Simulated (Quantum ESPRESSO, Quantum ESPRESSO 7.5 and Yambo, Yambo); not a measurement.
# CaS (Oldhamite): Bethe-Salpeter spectra with Yambo

Wanted: excitons and ε₂ of CaS (Oldhamite), with cost.

Program: Quantum ESPRESSO 7.5 and Yambo 5.3.0. Level of theory: PBE and many-body steps on it, plane waves. Results are calculated unless marked as measured.

This is a report of a sequence of runs, with most program output left out.

The database entry behind the starting cell differs from later determinations by our own check (0.1 to 0.3 % short, probably kX units), so it need not match the best structure at ambient conditions.

**1. The starting structure**

The structure is cubic, space group Fm-3m (No. 225). Conventional cell: a = 5.686 Å, b = 5.686 Å, c = 5.686 Å, α = 90.00°, β = 90.00°, γ = 90.00°. Ca has 6 S at 2.84 Å nearest. S has 6 Ca at 2.84 Å nearest. Farther neighbours and most contacts between anions are not listed.

The cell and positions come from the Crystallography Open Database and are kept as given unless a step says otherwise.

**2. Empty states on the mesh, 4×4×4 mesh, 112 bands**

This step: Quantum ESPRESSO 7.5; DFT, PBE, plane waves, norm-conserving pseudopotentials.

The sums over transitions need many empty states on a uniform mesh; this step solves for them.

File pw.in:

```
&control
  calculation = 'nscf'
  prefix = 'x'
  outdir = 'o'
  pseudo_dir = 'pseudo'
/
&system
  ibrav = 0
  nat = 2
  ntyp = 2
  ecutwfc = 56.0
  nbnd = 112
  force_symmorphic = .true.
/
&electrons
  conv_thr = 1e-9
  electron_maxstep = 80
  diago_full_acc = .true.
  diago_thr_init = 5e-6
/
ATOMIC_SPECIES
  Ca 40.078 Ca.upf
  S 32.06 S.upf
CELL_PARAMETERS angstrom
  -0.0000000000 2.8430000000 2.8430000000
  2.8430000000 -0.0000000000 2.8430000000
  2.8430000000 2.8430000000 -0.0000000000
ATOMIC_POSITIONS crystal
  Ca 0.0000000000 0.0000000000 0.0000000000
  S 0.5000000000 0.5000000000 0.5000000000
K_POINTS automatic
  4 4 4 0 0 0
```

Run with:

```sh
$ OMP_NUM_THREADS=1 mpirun -n 4 pw.x -nk 4 -in pw.in > pw.out
```

Run time: 4.6 s. Hardware: 4 MPI ranks of Arm Neoverse V2, shared host; peak memory 0.27 GiB; 18 s of CPU time.

This step gave:

* gap: 2.353 eV
* k of the valence top: 0, 0, 0
* k of the conduction bottom: 0, -0.5, -0.5
* least direct gap: 3.162 eV
* k points computed: 8
* lowest point of the top converged band, above the valence top: 85.8463 eV

On this mesh the gap is 2.353 eV.

The density comes from a self-consistent run that is not shown.

**3. Conversion and set-up**

This step: Yambo 5.3.0; conversion and set-up on PBE, plane waves, norm-conserving pseudopotentials.

The states are converted to the many-body program's format and the q mesh is built.

Run with:

```sh
$ (cd o/x.save; p2y > p2y.log; mv SAVE ../..); yambo > setup.log
```

**4. Screening and self-energy, 4×4×4 mesh, 112 bands, screening to 163.3 eV**

Now the one-shot GW correction: screening in the RPA, then the self-energy of the levels asked for.

This step: G0W0 on PBE, plane waves, norm-conserving pseudopotentials.

File gw1.in:

```
HF_and_locXC
gw0
dyson
ppa
em1d
rim_cut
RandQpts= 1000000
RandGvec= 1 RL
EXXRLvcs= 56 Ry
VXCRLvcs= 224 Ry
Chimod= "HARTREE"
% BndsRnXp
 1 | 112 |
%
NGsBlkXp= 12 Ry
% LongDrXp
 1 | 1 | 1 |
%
% GbndRnge
 1 | 112 |
%
DysSolver= "n"
ExtendOut
PPAPntXp= 27.21138 eV
% QPkrange
 1 | 1 | 7 | 10 |
 7 | 7 | 7 | 10 |
%
```

Run with:

```sh
$ OMP_NUM_THREADS=1 mpirun -n 4 yambo -F gw1.in -J gw1 -C gw1 > gw1.log
```

Numbers from this step:

* G0W0 gap on the points computed: 4.235 eV
* starting gap on the mesh: 2.353 eV
* k of the valence top: 0, 0, 0
* k of the conduction bottom: 0, -0.5, -0.5
* least direct G0W0 gap on the computed points: 5.142 eV

The gap on the mesh goes from 2.35 eV to 4.23 eV, a correction of +1.88 eV.

The gap opens by 1.881 eV; the next steps shift the empty bands rigidly by 1.979 eV, the correction at the start's least direct gap.

**5. Empty states on the mesh, 4×4×4 mesh, 18 bands**

This step: Quantum ESPRESSO 7.5; DFT, PBE, plane waves, norm-conserving pseudopotentials.

Changes to pw.in since step 2:

```diff
@@ -11,3 +11,3 @@
   ecutwfc = 56.0
-  nbnd = 112
+  nbnd = 18
   force_symmorphic = .true.
```

Run with:

```sh
$ OMP_NUM_THREADS=1 mpirun -n 4 pw.x -nk 4 -in pw.in > pw.out
```

The job ended after 1.4 s (4 MPI ranks; peak memory 0.05 GiB).

Numbers from this step:

```
gap                                                           : 2.353 eV
k of the valence top                                          : 0, 0, 0
k of the conduction bottom                                    : 0, -0.5, -0.5
least direct gap                                              : 3.162 eV
k points computed                                             : 8
lowest point of the top converged band, above the valence top : 11.58 eV
```

On this mesh the gap is 2.353 eV.

**6. Conversion and set-up**

This step: Yambo 5.3.0; conversion and set-up on PBE, plane waves, norm-conserving pseudopotentials.

Run with:

```sh
$ (cd o/x.save; p2y > p2y.log; mv SAVE ../..); yambo > setup.log
```

**7. Excitons**

Light makes an electron and a hole together. The Bethe-Salpeter equation adds their screened attraction and their exchange, in a window of bands around the gap.

This step: Bethe-Salpeter equation on PBE with a scissors shift, plane waves, norm-conserving pseudopotentials.

File bse3.in:

```
optics
bss
bse
em1s
dipoles
rim_cut
RandQpts= 1000000
RandGvec= 1 RL
Chimod= "HARTREE"
BSKmod= "SEX"
BSEmod= "resonant"
BSSmod= "d"
BSENGexx= 20 Ry
BSENGBlk= 4 Ry
% BSEQptR
 1 | 1 |
%
% BSEBands
 6 | 12 |
%
% BEnRange
 0 | 7 | eV
%
% BDmRange
 0.1 | 0.1 | eV
%
BEnSteps= 141
% BLongDir
 1 | 0 | 0 |
%
% BndsRnXs
 2 | 18 |
%
NGsBlkXs= 4 Ry
% LongDrXs
 1 | 1 | 1 |
%
% KfnQP_E
 1.979 | 1.0 | 1.0 |
%
WRbsWF
FFTGvecs= 30 Ry
```

Run with:

```sh
$ OMP_NUM_THREADS=1 mpirun -n 4 yambo -F bse3.in -J bse3 -C bse3 > bse3.log
```

This step gave:

```
transitions in the window                                      : 768
direct gap of the transition levels                            : 5.141 eV
lowest state                                                   : 4.605 eV
first strong exciton (over a fiftieth of the strongest listed) : 4.622 eV
binding of the lowest state below the direct gap               : 0.5366 eV
Coulomb term of one mesh cell                                  : 0.5750 eV
```

The binding is 0.93 times the screened Coulomb term of one mesh cell (0.58 eV), so it is not shown settled.

The lowest state lies at 4.605 eV, 0.537 eV under the direct gap.

Lines within 3 meV are set at the lowest of them, and the highest group, which the list may cut short, is left out. Lines of the exciton spectrum (strongest = 100):

| position (eV) | lines merged | strength, relative |
| --- | --- | --- |
| 4.605 | 3 | 0.0 |
| 4.622 | 3 | 100 |
| 5.077 | 3 | 0.0 |
| 5.101 | 3 | 80 |
| 5.130 | 3 | 0.0 |
| 5.146 | 3 | 0.0 |
| 5.610 | 2 | 0.0 |
| 5.627 | 1 | 0.0 |

The ε₂ has structure finer than the step of the table below, so its rows give means over 0.2 eV, whole bins alone (the curve runs from 0 to 7 eV). Peaks (eV: height): BSE 4.60: 12.8, 5.10: 11.3, 5.65: 9.07, 6.20: 15.9; no electron-hole interaction 5.15: 6.52, 5.60: 8.63, 6.15: 6.06, 6.80: 16.1.

Field along x; broadening 0.1 eV; transition window only. Limits: finite bands, cutoff and mesh; coarse k mesh; exciton not shown settled in the k mesh. ε₂ against photon energy; means over each step:

| photon energy (eV) | BSE | no electron-hole interaction |
| --- | --- | --- |
| 0.2 | 0.0263 | 0.0192 |
| 0.4 | 0.0283 | 0.0204 |
| 0.6 | 0.0305 | 0.0217 |
| 0.8 | 0.0330 | 0.0232 |
| 1.0 | 0.0359 | 0.0249 |
| 1.2 | 0.0392 | 0.0267 |
| 1.4 | 0.0430 | 0.0288 |
| 1.6 | 0.0474 | 0.0312 |
| 1.8 | 0.0527 | 0.0338 |
| 2.0 | 0.0589 | 0.0369 |
| 2.2 | 0.0663 | 0.0404 |
| 2.4 | 0.0755 | 0.0445 |
| 2.6 | 0.0869 | 0.0494 |
| 2.8 | 0.101 | 0.0552 |
| 3.0 | 0.121 | 0.0622 |
| 3.2 | 0.147 | 0.0708 |
| 3.4 | 0.184 | 0.0817 |
| 3.6 | 0.240 | 0.0958 |
| 3.8 | 0.334 | 0.115 |
| 4.0 | 0.515 | 0.142 |
| 4.2 | 0.967 | 0.182 |
| 4.4 | 2.87 | 0.250 |
| 4.6 | 10.4 | 0.385 |
| 4.8 | 5.07 | 0.760 |
| 5.0 | 6.92 | 2.77 |
| 5.2 | 6.75 | 4.83 |
| 5.4 | 3.09 | 2.82 |
| 5.6 | 7.07 | 6.99 |
| 5.8 | 4.29 | 3.13 |
| 6.0 | 5.34 | 2.94 |
| 6.2 | 12.8 | 4.69 |
| 6.4 | 5.40 | 2.31 |
| 6.6 | 2.75 | 4.70 |
| 6.8 | 2.92 | 13.7 |

The program warns that the window of bands cuts a degenerate level, which breaks the symmetry of states and spectrum.

**8. Triplet (no exchange term)**

bse4.in, as its differences from bse3.in of step 7:

```diff
@@ -12,3 +12,3 @@
 BSSmod= "d"
-BSENGexx= 20 Ry
+BSENGexx= 1 RL
 BSENGBlk= 4 Ry
```

Run with:

```sh
$ OMP_NUM_THREADS=1 mpirun -n 4 yambo -F bse4.in -J bse4,bse3_W -C bse4 > bse4.log
```

The lowest triplet lies at 4.556 eV; without spin-orbit coupling triplets are dark, so no spectrum is read.

The program warns that the window of bands cuts a degenerate level, which breaks the symmetry of states and spectrum.

**9. Empty states on the mesh, 6×6×6 mesh, 18 bands**

This step: Quantum ESPRESSO 7.5; DFT, PBE, plane waves, norm-conserving pseudopotentials.

Changes to pw.in since step 5:

```diff
@@ -31,2 +31,2 @@
 K_POINTS automatic
-  4 4 4 0 0 0
+  6 6 6 0 0 0
```

Run with:

```sh
$ OMP_NUM_THREADS=1 mpirun -n 4 pw.x -nk 4 -in pw.in > pw.out
```

Wall time 2 s (4 MPI ranks); peak memory 0.05 GiB.

This step gave:

```yaml
gap: 2.353 eV
k_of_the_valence_top: 0, 0, 0
k_of_the_conduction_bottom: 0, -0.5, -0.5
least_direct_gap: 3.162 eV
k_points_computed: 16
lowest_point_of_the_top_converged_band_above_the_valence_top: 11.73 eV
```

On this mesh the gap is 2.353 eV.

**10. Conversion and set-up**

This step: Yambo 5.3.0; conversion and set-up on PBE, plane waves, norm-conserving pseudopotentials.

Run with:

```sh
$ (cd o/x.save; p2y > p2y.log; mv SAVE ../..); yambo > setup.log
```

**11. k mesh (6×6×6)**

This step: Bethe-Salpeter equation on PBE with a scissors shift, plane waves, norm-conserving pseudopotentials.

bse6.in, as its differences from bse4.in of step 8:

```diff
@@ -12,3 +12,3 @@
 BSSmod= "d"
-BSENGexx= 1 RL
+BSENGexx= 20 Ry
 BSENGBlk= 4 Ry
```

Run with:

```sh
$ OMP_NUM_THREADS=1 mpirun -n 4 yambo -F bse6.in -J bse6 -C bse6 > bse6.log
```

Numbers from this step:

```yaml
transitions_in_the_window: 2592
direct_gap_of_the_transition_levels: 5.141 eV
lowest_state: 4.737 eV
first_strong_exciton_over_a_fiftieth_of_the_strongest_listed: 4.749 eV
binding_of_the_lowest_state_below_the_direct_gap: 0.4046 eV
coulomb_term_of_one_mesh_cell: 0.4096 eV
```

The binding is 0.99 times the screened Coulomb term of one mesh cell (0.41 eV), so it is not shown settled.

The lowest state lies at 4.737 eV, 0.405 eV under the direct gap.

The ε₂ has structure finer than the step of the table below, so its rows give means over 0.25 eV, whole bins alone (the curve runs from 0 to 7 eV). Peaks (eV: height): BSE 4.750: 8.50, 5.450: 12.2, 6.650: 10.6; no electron-hole interaction 5.350: 3.51, 6.000: 7.25, 6.350: 7.40.

Field along x; broadening 0.1 eV; transition window only. Limits: finite bands, cutoff and mesh; exciton not shown settled in the k mesh. ε₂ against photon energy; means over each step:

| photon energy (eV) | BSE | no electron-hole interaction |
| --- | --- | --- |
| 0.25 | 0.0242 | 0.0174 |
| 0.50 | 0.0264 | 0.0188 |
| 0.75 | 0.0290 | 0.0203 |
| 1.00 | 0.0320 | 0.0220 |
| 1.25 | 0.0355 | 0.0240 |
| 1.50 | 0.0397 | 0.0263 |
| 1.75 | 0.0448 | 0.0289 |
| 2.00 | 0.0509 | 0.0320 |
| 2.25 | 0.0586 | 0.0356 |
| 2.50 | 0.0682 | 0.0399 |
| 2.75 | 0.0807 | 0.0452 |
| 3.00 | 0.0976 | 0.0517 |
| 3.25 | 0.121 | 0.0600 |
| 3.50 | 0.156 | 0.0708 |
| 3.75 | 0.213 | 0.0855 |
| 4.00 | 0.320 | 0.107 |
| 4.25 | 0.578 | 0.140 |
| 4.50 | 1.76 | 0.200 |
| 4.75 | 6.47 | 0.351 |
| 5.00 | 5.63 | 1.19 |
| 5.25 | 4.29 | 2.66 |
| 5.50 | 10.3 | 2.19 |
| 5.75 | 6.34 | 2.62 |
| 6.00 | 5.37 | 6.07 |
| 6.25 | 3.27 | 5.57 |
| 6.50 | 5.97 | 5.47 |
| 6.75 | 8.12 | 3.12 |

The program warns that the window of bands cuts a degenerate level, which breaks the symmetry of states and spectrum.

**12. Triplet (no exchange term)**

bse7.in, as its differences from bse6.in of step 11:

```diff
@@ -12,3 +12,3 @@
 BSSmod= "d"
-BSENGexx= 20 Ry
+BSENGexx= 1 RL
 BSENGBlk= 4 Ry
```

Run with:

```sh
$ OMP_NUM_THREADS=1 mpirun -n 4 yambo -F bse7.in -J bse7,bse6_W -C bse7 > bse7.log
```

The lowest triplet lies at 4.701 eV; without spin-orbit coupling triplets are dark, so no spectrum is read.

The program warns that the window of bands cuts a degenerate level, which breaks the symmetry of states and spectrum.

**13. Empty states on the mesh, 8×8×8 mesh, 18 bands**

This step: Quantum ESPRESSO 7.5; DFT, PBE, plane waves, norm-conserving pseudopotentials.

Changes to pw.in since step 9:

```diff
@@ -31,2 +31,2 @@
 K_POINTS automatic
-  6 6 6 0 0 0
+  8 8 8 0 0 0
```

Run with:

```sh
$ OMP_NUM_THREADS=1 mpirun -n 4 pw.x -nk 4 -in pw.in > pw.out
```

Run time: 3.2 s. Hardware: 4 MPI ranks; peak memory 0.2 GiB; 13 s of CPU time.

This step gave:

```yaml
gap: 2.353 eV
k_of_the_valence_top: 0, 0, 0
k_of_the_conduction_bottom: 0, -0.5, -0.5
least_direct_gap: 3.162 eV
k_points_computed: 29
lowest_point_of_the_top_converged_band_above_the_valence_top: 11.58 eV
```

On this mesh the gap is 2.353 eV.

**14. Conversion and set-up**

This step: Yambo 5.3.0; conversion and set-up on PBE, plane waves, norm-conserving pseudopotentials.

Run with:

```sh
$ (cd o/x.save; p2y > p2y.log; mv SAVE ../..); yambo > setup.log
```

**15. k mesh (8×8×8)**

This step: Bethe-Salpeter equation on PBE with a scissors shift, plane waves, norm-conserving pseudopotentials.

bse9.in, as its differences from bse7.in of step 12:

```diff
@@ -12,3 +12,3 @@
 BSSmod= "d"
-BSENGexx= 1 RL
+BSENGexx= 20 Ry
 BSENGBlk= 4 Ry
@@ -18,3 +18,3 @@
 % BSEBands
- 6 | 12 |
+ 6 | 10 |
 %
```

Run with:

```sh
$ OMP_NUM_THREADS=1 mpirun -n 4 yambo -F bse9.in -J bse9 -C bse9 > bse9.log
```

This step gave:

```
transitions in the window                                      : 3072
direct gap of the transition levels                            : 5.141 eV
lowest state                                                   : 4.813 eV
first strong exciton (over a fiftieth of the strongest listed) : 4.824 eV
binding of the lowest state below the direct gap               : 0.3286 eV
Coulomb term of one mesh cell                                  : 0.3103 eV
```

The binding is 1.1 times the screened Coulomb term of one mesh cell (0.31 eV), so it is not shown settled.

The lowest state lies at 4.813 eV, 0.329 eV under the direct gap.

The window of bands is narrower than in the first exciton run, so this row is not like for like with it.

The program warns that the window of bands cuts a degenerate level, which breaks the symmetry of states and spectrum.

**16. Triplet (no exchange term)**

bse10.in, as its differences from bse9.in of step 15:

```diff
@@ -12,3 +12,3 @@
 BSSmod= "d"
-BSENGexx= 20 Ry
+BSENGexx= 1 RL
 BSENGBlk= 4 Ry
```

Run with:

```sh
$ OMP_NUM_THREADS=1 mpirun -n 4 yambo -F bse10.in -J bse10,bse9_W -C bse10 > bse10.log
```

The lowest triplet lies at 4.781 eV; without spin-orbit coupling triplets are dark, so no spectrum is read.

The program warns that the window of bands cuts a degenerate level, which breaks the symmetry of states and spectrum.

**17. Empty states on the mesh, 10×10×10 mesh, 18 bands**

This step: Quantum ESPRESSO 7.5; DFT, PBE, plane waves, norm-conserving pseudopotentials.

Changes to pw.in since step 13:

```diff
@@ -31,2 +31,2 @@
 K_POINTS automatic
-  8 8 8 0 0 0
+  10 10 10 0 0 0
```

Run with:

```sh
$ OMP_NUM_THREADS=1 mpirun -n 4 pw.x -nk 4 -in pw.in > pw.out
```

Wall time 4.4 s (4 MPI ranks); peak memory 0.2 GiB; 17 s of CPU time.

Numbers from this step:

```yaml
gap: 2.353 eV
k_of_the_valence_top: 0, 0, 0
k_of_the_conduction_bottom: 0, -0.5, -0.5
least_direct_gap: 3.162 eV
k_points_computed: 47
lowest_point_of_the_top_converged_band_above_the_valence_top: 11.68 eV
```

On this mesh the gap is 2.353 eV.

**18. Conversion and set-up**

This step: Yambo 5.3.0; conversion and set-up on PBE, plane waves, norm-conserving pseudopotentials.

Run with:

```sh
$ (cd o/x.save; p2y > p2y.log; mv SAVE ../..); yambo > setup.log
```

**19. k mesh (10×10×10)**

This step: Bethe-Salpeter equation on PBE with a scissors shift, plane waves, norm-conserving pseudopotentials.

bse12.in, as its differences from bse10.in of step 16:

```diff
@@ -12,3 +12,3 @@
 BSSmod= "d"
-BSENGexx= 1 RL
+BSENGexx= 20 Ry
 BSENGBlk= 4 Ry
@@ -18,3 +18,3 @@
 % BSEBands
- 6 | 10 |
+ 6 | 9 |
 %
```

Run with:

```sh
$ OMP_NUM_THREADS=1 mpirun -n 4 yambo -F bse12.in -J bse12 -C bse12 > bse12.log
```

This step gave:

- transitions in the window: 3000
- direct gap of the transition levels: 5.141 eV
- lowest state: 4.855 eV
- first strong exciton (over a fiftieth of the strongest listed): 4.866 eV
- binding of the lowest state below the direct gap: 0.2867 eV
- Coulomb term of one mesh cell: 0.2486 eV

The binding is 1.2 times the screened Coulomb term of one mesh cell (0.25 eV), so it is not shown settled.

The lowest state lies at 4.855 eV, 0.287 eV under the direct gap.

The ε₂ has structure finer than the step of the table below, so its rows give means over 0.25 eV, whole bins alone (the curve runs from 0 to 7 eV). Peaks (eV: height): BSE 4.900: 7.12, 5.200: 7.01; no electron-hole interaction 6.200: 5.00, 6.700: 4.78.

Field along x; broadening 0.1 eV; transition window only. Limits: finite bands, cutoff and mesh; exciton not shown settled in the k mesh. ε₂ against photon energy; means over each step:

| photon energy (eV) | BSE | no electron-hole interaction |
| --- | --- | --- |
| 0.25 | 0.0125 | 0.00922 |
| 0.50 | 0.0138 | 0.0100 |
| 0.75 | 0.0153 | 0.0109 |
| 1.00 | 0.0170 | 0.0120 |
| 1.25 | 0.0191 | 0.0131 |
| 1.50 | 0.0216 | 0.0145 |
| 1.75 | 0.0246 | 0.0161 |
| 2.00 | 0.0283 | 0.0181 |
| 2.25 | 0.0329 | 0.0204 |
| 2.50 | 0.0389 | 0.0232 |
| 2.75 | 0.0467 | 0.0266 |
| 3.00 | 0.0573 | 0.0309 |
| 3.25 | 0.0722 | 0.0364 |
| 3.50 | 0.0944 | 0.0438 |
| 3.75 | 0.130 | 0.0538 |
| 4.00 | 0.194 | 0.0682 |
| 4.25 | 0.332 | 0.0904 |
| 4.50 | 0.773 | 0.129 |
| 4.75 | 3.79 | 0.215 |
| 5.00 | 5.93 | 0.581 |
| 5.25 | 5.65 | 1.45 |
| 5.50 | 4.30 | 2.70 |
| 5.75 | 3.88 | 3.33 |
| 6.00 | 3.58 | 4.28 |
| 6.25 | 3.12 | 4.52 |
| 6.50 | 2.82 | 3.76 |
| 6.75 | 2.22 | 4.15 |

The window of bands is narrower than in the first exciton run, so this row is not like for like with it.

The program warns that the window of bands cuts a degenerate level, which breaks the symmetry of states and spectrum.

**20. Triplet (no exchange term)**

bse13.in, as its differences from bse12.in of step 19:

```diff
@@ -12,3 +12,3 @@
 BSSmod= "d"
-BSENGexx= 20 Ry
+BSENGexx= 1 RL
 BSENGBlk= 4 Ry
```

Run with:

```sh
$ OMP_NUM_THREADS=1 mpirun -n 4 yambo -F bse13.in -J bse13,bse12_W -C bse13 > bse13.log
```

The lowest triplet lies at 4.826 eV; without spin-orbit coupling triplets are dark, so no spectrum is read.

The program warns that the window of bands cuts a degenerate level, which breaks the symmetry of states and spectrum.

**21. Empty states on the mesh, 12×12×12 mesh, 18 bands**

This step: Quantum ESPRESSO 7.5; DFT, PBE, plane waves, norm-conserving pseudopotentials.

Changes to pw.in since step 17:

```diff
@@ -31,2 +31,2 @@
 K_POINTS automatic
-  10 10 10 0 0 0
+  12 12 12 0 0 0
```

Run with:

```sh
$ OMP_NUM_THREADS=1 mpirun -n 4 pw.x -nk 4 -in pw.in > pw.out
```

Wall time 6.1 s (4 MPI ranks); peak memory 0.2 GiB; 24 s of CPU time.

Numbers from this step:

```
gap                                                           : 2.353 eV
k of the valence top                                          : 0, 0, 0
k of the conduction bottom                                    : 0, -0.5, -0.5
least direct gap                                              : 3.162 eV
k points computed                                             : 72
lowest point of the top converged band, above the valence top : 11.58 eV
```

On this mesh the gap is 2.353 eV.

**22. Conversion and set-up**

This step: Yambo 5.3.0; conversion and set-up on PBE, plane waves, norm-conserving pseudopotentials.

Run with:

```sh
$ (cd o/x.save; p2y > p2y.log; mv SAVE ../..); yambo > setup.log
```

(Part 1 of 2 ends here.)

[Paths, hosts, dates, memory and timing lines, banners, echoed tables and standing remarks are left out of the program output.]

[Logs are printed without paths, hosts, clocks, repeated set-up lines and the standing remarks that a program may print on its own settings, such as how far it seeks lower states.]

[Runs of the session that timed out or met a known fault of the program may be left out.]

[Hosts, paths, dates, database ids (printed as entryN), source tags and the programs' standing remarks are cut or masked in the printed files.]
